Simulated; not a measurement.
# ThSO: band edges against volume, part 3 of 4

Wanted: the band edges of ThSO over a range of volumes.

DFT PBEsol, scalar-relativistic, plane waves, PAW.

So far, gap on the ground-state mesh (eV): step 2 (the cell as tabulated) 0.983; step 3 (effective masses) 0.983; step 6 (effective masses, V/V0 1.05) 1.13.

### 8. Band mesh and path, V/V0 1.025

Contents of input.yaml:

```yaml
crystal:
  lattice:
    - [3.9881816175, 0.0, 0.0]
    - [0.0, 3.9881816175, 0.0]
    - [0.0, 0.0, 6.8276066404]
  atoms:
    - { symbol: Th, position: [0.0, 0.5, 0.1974784867] }
    - { symbol: Th, position: [0.5, 0.0, 0.8025215133] }
    - { symbol: S, position: [0.0, 0.5, 0.6392959061] }
    - { symbol: S, position: [0.5, 0.0, 0.3607040939] }
    - { symbol: O, position: [0.0, 0.0, 0.0] }
    - { symbol: O, position: [0.5, 0.5, 0.0] }
kpoints:
  mp_grid: { grid: [8, 8, 4] }
  band_path:
    path:
      - [[0.0, 0.0, 0.0], [0.0, 0.5, 0.0], [0.5, 0.5, 0.0], [0.0, 0.0, 0.0], [0.0, 0.0, 0.5], [0.0, 0.5, 0.5], [0.5, 0.5, 0.5], [0.0, 0.0, 0.5]]
      - [[0.0, 0.5, 0.0], [0.0, 0.5, 0.5]]
      - [[0.5, 0.5, 0.0], [0.5, 0.5, 0.5]]
    npoints: 8
hamiltonian:
  xc: pbesol
scf:
  occupations: { method: gaussian, width: 0.01 }
  n_extra_bands: 12
output:
  eigenvalues: true
  boltztrap: { nscf_kmesh: [10, 10, 6] }
checkpoint:
  read: start.run
  write: ck
  compress: false
  write_wavefunctions: false
  write_every: 100000
```

Started as:

```sh
dft run input.yaml --threads 4 --pin off --max-ram 9216MiB --backend cpu --events-out ev --progress --plain --runs-dir out
```

Numbers of over 12 decimals in the logs are rounded to 6 here.

The program printed:

```text
[...]
Crystal: 6 atoms, lattice volume = 108.597 Å³
Basis set: ecut = 420 eV, 2127 PW (Γ)
Bands: 36, of which v1, the nominal top of the filled ones, is band 24 counted from 1 (23 counted from 0)
Symmetry: 16 space group operations
[...]
k-points: 45 of 256
[...]
--- Band table (eV; the first three rows and the last of 45) ---
  k-point 0: bands = [... 20 lower, 10.0530, 11.8272, 11.8535, 11.8535, 12.9135, 14.2247, 14.7716, 15.0144, ... 8 higher]
  k-point 1: bands = [... 20 lower, 10.2879, 11.3133, 11.6470, 11.6470, 13.1082, 14.0415, 14.7879, 15.0824, ... 8 higher]
  k-point 2: bands = [... 20 lower, 10.5989, 10.6092, 11.3503, 11.3503, 13.5556, 13.6037, 14.8089, 15.0969, ... 8 higher]
  k-point 44: bands = [... 20 lower, 10.7553, 10.7553, 10.8541, 10.8541, 14.8244, 14.8244, 14.9367, 14.9367, ... 8 higher]
[key lines of the parts left out:]
SCF converged after 2 iterations
Free energy (F): -29017.196358 eV
Fermi energy:    12.383518 eV
```

Wall time 6.7 s (4 threads of Arm Neoverse V1, shared host); peak memory 0.48 GiB.

### 9. Effective masses, V/V0 1.025

input.yaml, the sections that differ from step 8:

```yaml
kpoints:
  mp_grid: { grid: [8, 8, 4] }
output:
  eigenvalues: true
  eigenstates:
    kpoints:
      - [0.0, 0.0, 0.0]
      - [0.005077911, 0.0, 0.0]
      - [0.0, 0.005077911, 0.0]
      - [0.0, 0.0, 0.008693179]
      - [0.003590625, 0.003590625, 0.0]
      - [0.003590625, -0.003590625, 0.0]
      - [0.003590625, 0.0, 0.006147006]
      - [0.003590625, 0.0, -0.006147006]
      [... 98 more points cut here ...]
# crystal, hamiltonian, scf, checkpoint: as in step 8
```

The program printed:

```text
[...]
Crystal: 6 atoms, lattice volume = 108.597 Å³
Basis set: ecut = 420 eV, 2127 PW (Γ)
Bands: 36, of which v1, the nominal top of the filled ones, is band 24 counted from 1 (23 counted from 0)
Symmetry: 16 space group operations
[...]
k-points: 45 of 256
[...]
--- Band table (eV; the first three rows and the last of 45) ---
  k-point 0: bands = [... 20 lower, 10.0530, 11.8272, 11.8535, 11.8535, 12.9135, 14.2247, 14.7716, 15.0144, ... 8 higher]
  k-point 1: bands = [... 20 lower, 10.2879, 11.3133, 11.6470, 11.6470, 13.1082, 14.0415, 14.7879, 15.0824, ... 8 higher]
  k-point 2: bands = [... 20 lower, 10.5989, 10.6092, 11.3503, 11.3503, 13.5556, 13.6037, 14.8089, 15.0969, ... 8 higher]
  k-point 44: bands = [... 20 lower, 10.7553, 10.7553, 10.8541, 10.8541, 14.8244, 14.8244, 14.9367, 14.9367, ... 8 higher]
[key lines of the parts left out:]
SCF converged after 2 iterations
Free energy (F): -29017.196358 eV
Fermi energy:    12.383518 eV
```

Elapsed: 6.4 s, on 4 threads; peak memory 0.49 GiB; 24 s of CPU time.

At V/V0 = 1.025 the gap is 1.06 eV, from Γ to Γ, against 1.13 eV (Γ to Γ) at 1.05.

### 10. Another volume, V/V0 0.975

The next volume of the series.

The cell differs from the one that the last finished run ended in (a 3.988 → 3.930 Å, b 3.988 → 3.930 Å, c 6.828 → 6.689 Å).

Contents of input.yaml:

```yaml
crystal:
  lattice:
    - [3.9296959044, 0.0, 0.0]
    - [0.0, 3.9296959044, 0.0]
    - [0.0, 0.0, 6.6893082441]
  atoms:
    - { symbol: Th, position: [0.0, 0.5, 0.199094227] }
    - { symbol: Th, position: [0.5, 0.0, 0.800905773] }
    - { symbol: S, position: [0.0, 0.5, 0.6385959821] }
    - { symbol: S, position: [0.5, 0.0, 0.3614040179] }
    - { symbol: O, position: [0.0, 0.0, 0.0] }
    - { symbol: O, position: [0.5, 0.5, 0.0] }
kpoints:
  mp_grid: { grid: [8, 8, 4] }
hamiltonian:
  xc: pbesol
scf:
  occupations: { method: gaussian, width: 0.02 }
output:
  forces: true
  stress: true
  eigenvalues: true
  write_density: true
  write_potential: true
  elf: true
  volumetric_format: npy
relax:
  adjacent_minimum: "off"
  f_tol: 0.001
  max_steps: 60
  cell: { stress_tol: 0.02, fix: [volume] }
```

The program printed:

```text
[...]
Crystal: 6 atoms, lattice volume = 103.300 Å³
Basis set: ecut = 420 eV, 2063 PW (Γ), exchange–correlation on 54×54×90 points (8 copies of the dense FFT grid, shifted against one another)
Bands: 30, of which v1, the nominal top of the filled ones, is band 24 counted from 1 (23 counted from 0)
Symmetry: 16 space group operations
[...]
k-points: 45 of 256
[...]
cell:  # Å, volume = 103.2997 Å³
    - [3.931517, 0.0, 0.0]
    - [0.0, 3.931517, 0.0]
    - [0.0, 0.0, 6.683114]
  atoms:
    - { symbol: Th, position: [0, 0.500000, 0.200567] }
    - { symbol: Th, position: [0.500000, 0, 0.799433] }
    - { symbol: S, position: [0, 0.500000, 0.638116] }
    - { symbol: S, position: [0.500000, 0, 0.361884] }
    - { symbol: O, position: [0, 0.0, 0] }
    - { symbol: O, position: [0.500000, 0.500000, 0] }
[key lines of the parts left out:]
SCF converged after 4 iterations
Free energy (F): -29017.290475 eV
Fermi energy:    13.129055 eV
P = ⅓ Tr σ = 0.6492 GPa (6.492 kbar)
```

It took 18 s on 4 threads; peak memory 0.51 GiB.

Relaxation path:

```
step  energy less that of the first step (eV)  largest force component (eV/Å)  pressure (GPa)  volume (Å³)
   1                                   0.0000                          0.2454            0.97       103.30
   2                                   0.0086                          0.5315            0.07       103.30
   3                                  -0.0025                          0.0231            0.65       103.30
   4                                  -0.0025                          0.0249            0.64       103.30
   5                                  -0.0025                          0.0002            0.65       103.30
  6*                                  -0.0025                          0.0003            0.65       103.30
```

Relaxation steps marked * repeat the geometry before them on a plane-wave basis chosen anew for their cell, so energy and pressure can jump there. Relaxation steps 2, 4 were tried and not accepted.

Forces are held to the 16 operations that the run works with; a distortion that breaks them can't arise in this run.

```
conventional cell, symmetrised  before  after  change
                         a (Å)   3.930  3.932  +0.0 %
                         b (Å)   3.930  3.932  +0.0 %
                         c (Å)   6.689  6.683  -0.1 %
              volume (Å³/atom)   17.22  17.22  -0.0 %
```

The relaxed structure:

```xyz
6
Lattice="3.9315 0.0000 0.0000 0.0000 3.9315 0.0000 0.0000 0.0000 6.6831" Properties=species:S:1:pos:R:3 pbc="T T T"
Th    0.0000    1.9658    1.3404
Th    1.9658    0.0000    5.3427
S     0.0000    1.9658    4.2646
S     1.9658    0.0000    2.4185
O     0.0000    0.0000    0.0000
O     1.9658    1.9658    0.0000
```

The relaxation ends with a largest force component of 2.6e-4 eV/Å.

### 11. Bands over the whole zone, V/V0 0.975

Contents of input.yaml:

```yaml
crystal:
  lattice:
    - [3.9315167, 0.0, 0.0]
    - [0.0, 3.9315167, 0.0]
    - [0.0, 0.0, 6.6831136665]
  atoms:
    - { symbol: Th, position: [0.0, 0.5, 0.2005671135] }
    - { symbol: Th, position: [0.5, 0.0, 0.7994328865] }
    - { symbol: S, position: [0.0, 0.5, 0.6381157692] }
    - { symbol: S, position: [0.5, 0.0, 0.3618842308] }
    - { symbol: O, position: [0.0, 0.0, 0.0] }
    - { symbol: O, position: [0.5, 0.5, 0.0] }
kpoints:
  mp_grid: { grid: [8, 8, 4] }
  band_path:
    path:
      - [[0.0, 0.0, 0.0], [0.0, 0.5, 0.0], [0.5, 0.5, 0.0], [0.0, 0.0, 0.0], [0.0, 0.0, 0.5], [0.0, 0.5, 0.5], [0.5, 0.5, 0.5], [0.0, 0.0, 0.5]]
      - [[0.0, 0.5, 0.0], [0.0, 0.5, 0.5]]
      - [[0.5, 0.5, 0.0], [0.5, 0.5, 0.5]]
    npoints: 8
hamiltonian:
  xc: pbesol
scf:
  occupations: { method: gaussian, width: 0.01 }
  n_extra_bands: 12
output:
  eigenvalues: true
  boltztrap: { nscf_kmesh: [10, 10, 6] }
checkpoint:
  read: start.run
  write: ck
  compress: false
  write_wavefunctions: false
  write_every: 100000
```

The program printed:

```text
[...]
Crystal: 6 atoms, lattice volume = 103.300 Å³
Basis set: ecut = 420 eV, 2063 PW (Γ)
Bands: 36, of which v1, the nominal top of the filled ones, is band 24 counted from 1 (23 counted from 0)
Symmetry: 16 space group operations
[...]
k-points: 45 of 256
[...]
--- Band table (eV; the first three rows and the last of 45) ---
  k-point 0: bands = [... 20 lower, 10.7328, 12.6752, 12.6834, 12.6834, 13.5744, 15.1032, 15.7503, 15.9581, ... 8 higher]
  k-point 1: bands = [... 20 lower, 10.9968, 12.1326, 12.4547, 12.4547, 13.7948, 14.8852, 15.7711, 16.0308, ... 8 higher]
  k-point 2: bands = [... 20 lower, 11.3466, 11.3837, 12.1199, 12.1199, 14.2709, 14.4087, 15.8016, 16.0242, ... 8 higher]
  k-point 44: bands = [... 20 lower, 11.5875, 11.5875, 11.6989, 11.6989, 15.8134, 15.8134, 15.8908, 15.8908, ... 8 higher]
[key lines of the parts left out:]
SCF converged after 2 iterations
Free energy (F): -29017.290520 eV
Fermi energy:    13.128940 eV
```

The job ended after 6.7 s (4 threads; peak memory 0.48 GiB).

### 12. Curvature at the band edges, V/V0 0.975

input.yaml, the sections that differ from step 11:

```yaml
kpoints:
  mp_grid: { grid: [8, 8, 4] }
output:
  eigenvalues: true
  eigenstates:
    kpoints:
      - [0.0, 0.0, 0.0]
      - [0.005005763, 0.0, 0.0]
      - [0.0, 0.005005763, 0.0]
      - [0.0, 0.0, 0.008509205]
      - [0.003539609, 0.003539609, 0.0]
      - [0.003539609, -0.003539609, 0.0]
      - [0.003539609, 0.0, 0.006016916]
      - [0.003539609, 0.0, -0.006016916]
      [... 98 more points cut here ...]
# crystal, hamiltonian, scf, checkpoint: as in step 11
```

The program printed:

```text
[...]
Crystal: 6 atoms, lattice volume = 103.300 Å³
Basis set: ecut = 420 eV, 2063 PW (Γ)
Bands: 36, of which v1, the nominal top of the filled ones, is band 24 counted from 1 (23 counted from 0)
Symmetry: 16 space group operations
[...]
k-points: 45 of 256
[...]
--- Band table (eV; the first three rows and the last of 45) ---
  k-point 0: bands = [... 20 lower, 10.7328, 12.6752, 12.6834, 12.6834, 13.5744, 15.1032, 15.7503, 15.9581, ... 8 higher]
  k-point 1: bands = [... 20 lower, 10.9968, 12.1326, 12.4547, 12.4547, 13.7948, 14.8852, 15.7711, 16.0308, ... 8 higher]
  k-point 2: bands = [... 20 lower, 11.3466, 11.3837, 12.1199, 12.1199, 14.2709, 14.4087, 15.8016, 16.0242, ... 8 higher]
  k-point 44: bands = [... 20 lower, 11.5875, 11.5875, 11.6989, 11.6989, 15.8134, 15.8134, 15.8908, 15.8908, ... 8 higher]
[key lines of the parts left out:]
SCF converged after 2 iterations
Free energy (F): -29017.290520 eV
Fermi energy:    13.128940 eV
```

Elapsed: 6.1 s, on 4 threads; peak memory 0.48 GiB.

At V/V0 = 0.975 the gap is 0.89 eV, from Γ to Γ, against 1.06 eV (Γ to Γ) at 1.025.

### 13. Another volume, V/V0 0.95

The next volume of the series.

The cell differs from the one that the last finished run ended in (a 3.932 → 3.896 Å, b 3.932 → 3.896 Å, c 6.683 → 6.632 Å).

Contents of input.yaml:

```yaml
crystal:
  lattice:
    - [3.8958175298, 0.0, 0.0]
    - [0.0, 3.8958175298, 0.0]
    - [0.0, 0.0, 6.631638924]
  atoms:
    - { symbol: Th, position: [0.0, 0.5, 0.199094227] }
    - { symbol: Th, position: [0.5, 0.0, 0.800905773] }
    - { symbol: S, position: [0.0, 0.5, 0.6385959821] }
    - { symbol: S, position: [0.5, 0.0, 0.3614040179] }
    - { symbol: O, position: [0.0, 0.0, 0.0] }
    - { symbol: O, position: [0.5, 0.5, 0.0] }
kpoints:
  mp_grid: { grid: [8, 8, 4] }
hamiltonian:
  xc: pbesol
scf:
  occupations: { method: gaussian, width: 0.02 }
output:
  forces: true
  stress: true
  eigenvalues: true
relax:
  adjacent_minimum: "off"
  f_tol: 0.001
  max_steps: 60
  cell: { stress_tol: 0.02, fix: [volume] }
```

The program printed:

```text
[...]
Crystal: 6 atoms, lattice volume = 100.651 Å³
Basis set: ecut = 420 eV, 1967 PW (Γ), exchange–correlation on 54×54×90 points (8 copies of the dense FFT grid, shifted against one another)
Bands: 30, of which v1, the nominal top of the filled ones, is band 24 counted from 1 (23 counted from 0)
Symmetry: 16 space group operations
[...]
k-points: 45 of 256
[...]
--- Relaxed structure (6 steps of the walk, 5 accepted, 1 SCFs on fresh bases) ---
[...]
cell:  # Å, volume = 100.6510 Å³
    - [3.900796, 0, 0]
    - [0, 3.900796, 0]
    - [0, 0, 6.614721]
  atoms:
    - { symbol: Th, position: [0, 0.5, 0.201999] }
    - { symbol: Th, position: [0.5, 0.0, 0.798001] }
    - { symbol: S, position: [0, 0.5, 0.637911] }
    - { symbol: S, position: [0.5, 0, 0.362089] }
    - { symbol: O, position: [0, 0.0, 0] }
    - { symbol: O, position: [0.5, 0.5, 0] }
[key lines of the parts left out:]
SCF converged after 5 iterations
Free energy (F): -29017.246459 eV
Fermi energy:    13.532604 eV
P = ⅓ Tr σ = 4.7666 GPa (47.666 kbar)
```

Elapsed: 19 s, on 4 threads; peak memory 0.5 GiB.

Step by step:

```
step  energy less that of the first step (eV)  largest force component (eV/Å)  pressure (GPa)  volume (Å³)
   1                                   0.0000                          0.5176            5.43       100.65
   2                                   0.0337                          1.0937            3.67       100.65
   3                                  -0.0106                          0.0071            4.76       100.65
   4                                  -0.0106                          0.0061            4.77       100.65
   5                                  -0.0106                          0.0027            4.77       100.65
   6                                  -0.0106                          0.0000            4.77       100.65
  7*                                  -0.0107                          0.0000            4.77       100.65
```

Relaxation steps marked * repeat the geometry before them on a plane-wave basis chosen anew for their cell, so energy and pressure can jump there. Relaxation step 2 was tried and not accepted.

Forces are held to the 16 operations that the run works with; a distortion that breaks them can't arise in this run.

```
conventional cell, symmetrised  before  after  change
                         a (Å)   3.896  3.901  +0.1 %
                         b (Å)   3.896  3.901  +0.1 %
                         c (Å)   6.632  6.615  -0.3 %
              volume (Å³/atom)   16.78  16.78  +0.0 %
```

The atoms that moved most (Å, as changes of fractional coordinates times the final cell):

```
atom     dx     dy      dz  length
 Th2  0.000  0.000  -0.019   0.019
 Th1  0.000  0.000   0.019   0.019
```

Final coordinates:

```cif
data_structure
_symmetry_space_group_name_H-M 'P 1'
_symmetry_Int_Tables_number 1
_cell_length_a 3.9008
_cell_length_b 3.9008
_cell_length_c 6.6147
_cell_angle_alpha 90.000
_cell_angle_beta 90.000
_cell_angle_gamma 90.000
_cell_volume 100.65
loop_
_atom_site_label
_atom_site_type_symbol
_atom_site_fract_x
_atom_site_fract_y
_atom_site_fract_z
_atom_site_occupancy
Th1 Th 0.00000 0.50000 0.20200 1
Th2 Th 0.50000 0.00000 0.79800 1
S3 S 0.00000 0.50000 0.63791 1
S4 S 0.50000 0.00000 0.36209 1
O5 O 0.00000 0.00000 0.00000 1
O6 O 0.50000 0.50000 0.00000 1
```

The relaxation ends with a largest force component of 2.0e-5 eV/Å.

(Part 3 of 4 ends here.)

[Launcher and loader lines and one remark on files are left out of these logs.]

[Logs are printed without paths, hosts, clocks, repeated set-up lines and the standing remarks that a program may print on its own settings, such as how far it seeks lower states.]

[Hosts, paths, dates, database ids (printed as entryN), source tags and the programs' standing remarks are cut or masked in the printed files.]
